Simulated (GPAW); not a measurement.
```
! title: How CdI2 absorbs and reflects light
! method: DFT, PBE, plane-wave PAW (GPAW data sets), scalar-relativistic, RPA, optical limit (and 2 further levels or steps)
! program: GPAW 26.7.0
! settings of one run: response mesh 9×9×5, line width 0.1 eV, local field cutoff 60 eV, cutoff 500 eV, RPA kernel
! cost: 3 runs, 5 min in all on 1 thread of Arm Neoverse V2, shared host (the runs of this entry)
! notes: In this version of GPAW the matrix elements of the optical limit are incomplete, which can lower ε − 1 by up to a tenth where first-row anions or d states rule, and shift it by more in d metals. Excitons and phonon-assisted transitions are missing; PBE gaps are as a rule too small, which pulls the onset down and ε∞ up. Distinct maxima of Im ε, read by a parabola through the highest points, lie at 3.98 eV (6.7), 4.59 eV (6.7), 5.17 eV (7.6) and 5.88 eV (9.1) for E ∥ x. Spin-orbit coupling is left out although heavy atoms are present.
! electronic dielectric constant ε∞, mean over x, y and z (by symmetry where fewer were run) (RPA): 4.89
! main peak of Im epsilon, first axis: 5.88 eV
! centre of weight of the strongest loss peak in the window, first axis: 16.6 eV
CELL_PARAMETERS angstrom
4.24400 0.00000 0.00000
-2.12200 3.67541 0.00000
0.00000 0.00000 6.85900
ATOMIC_POSITIONS crystal
I 0.66667 0.33333 0.75080
I 0.33333 0.66667 0.24920
Cd 0.00000 0.00000 0.00000
```

[Machine, clock and banner lines and Python warnings are left out of the logs.]

[Logs are printed without paths, hosts, clocks, repeated set-up lines and the standing remarks that a program may print on its own settings, such as how far it seeks lower states.]

[Hosts, paths, dates, database ids (printed as entryN), source tags and the programs' standing remarks are cut or masked in the printed files.]
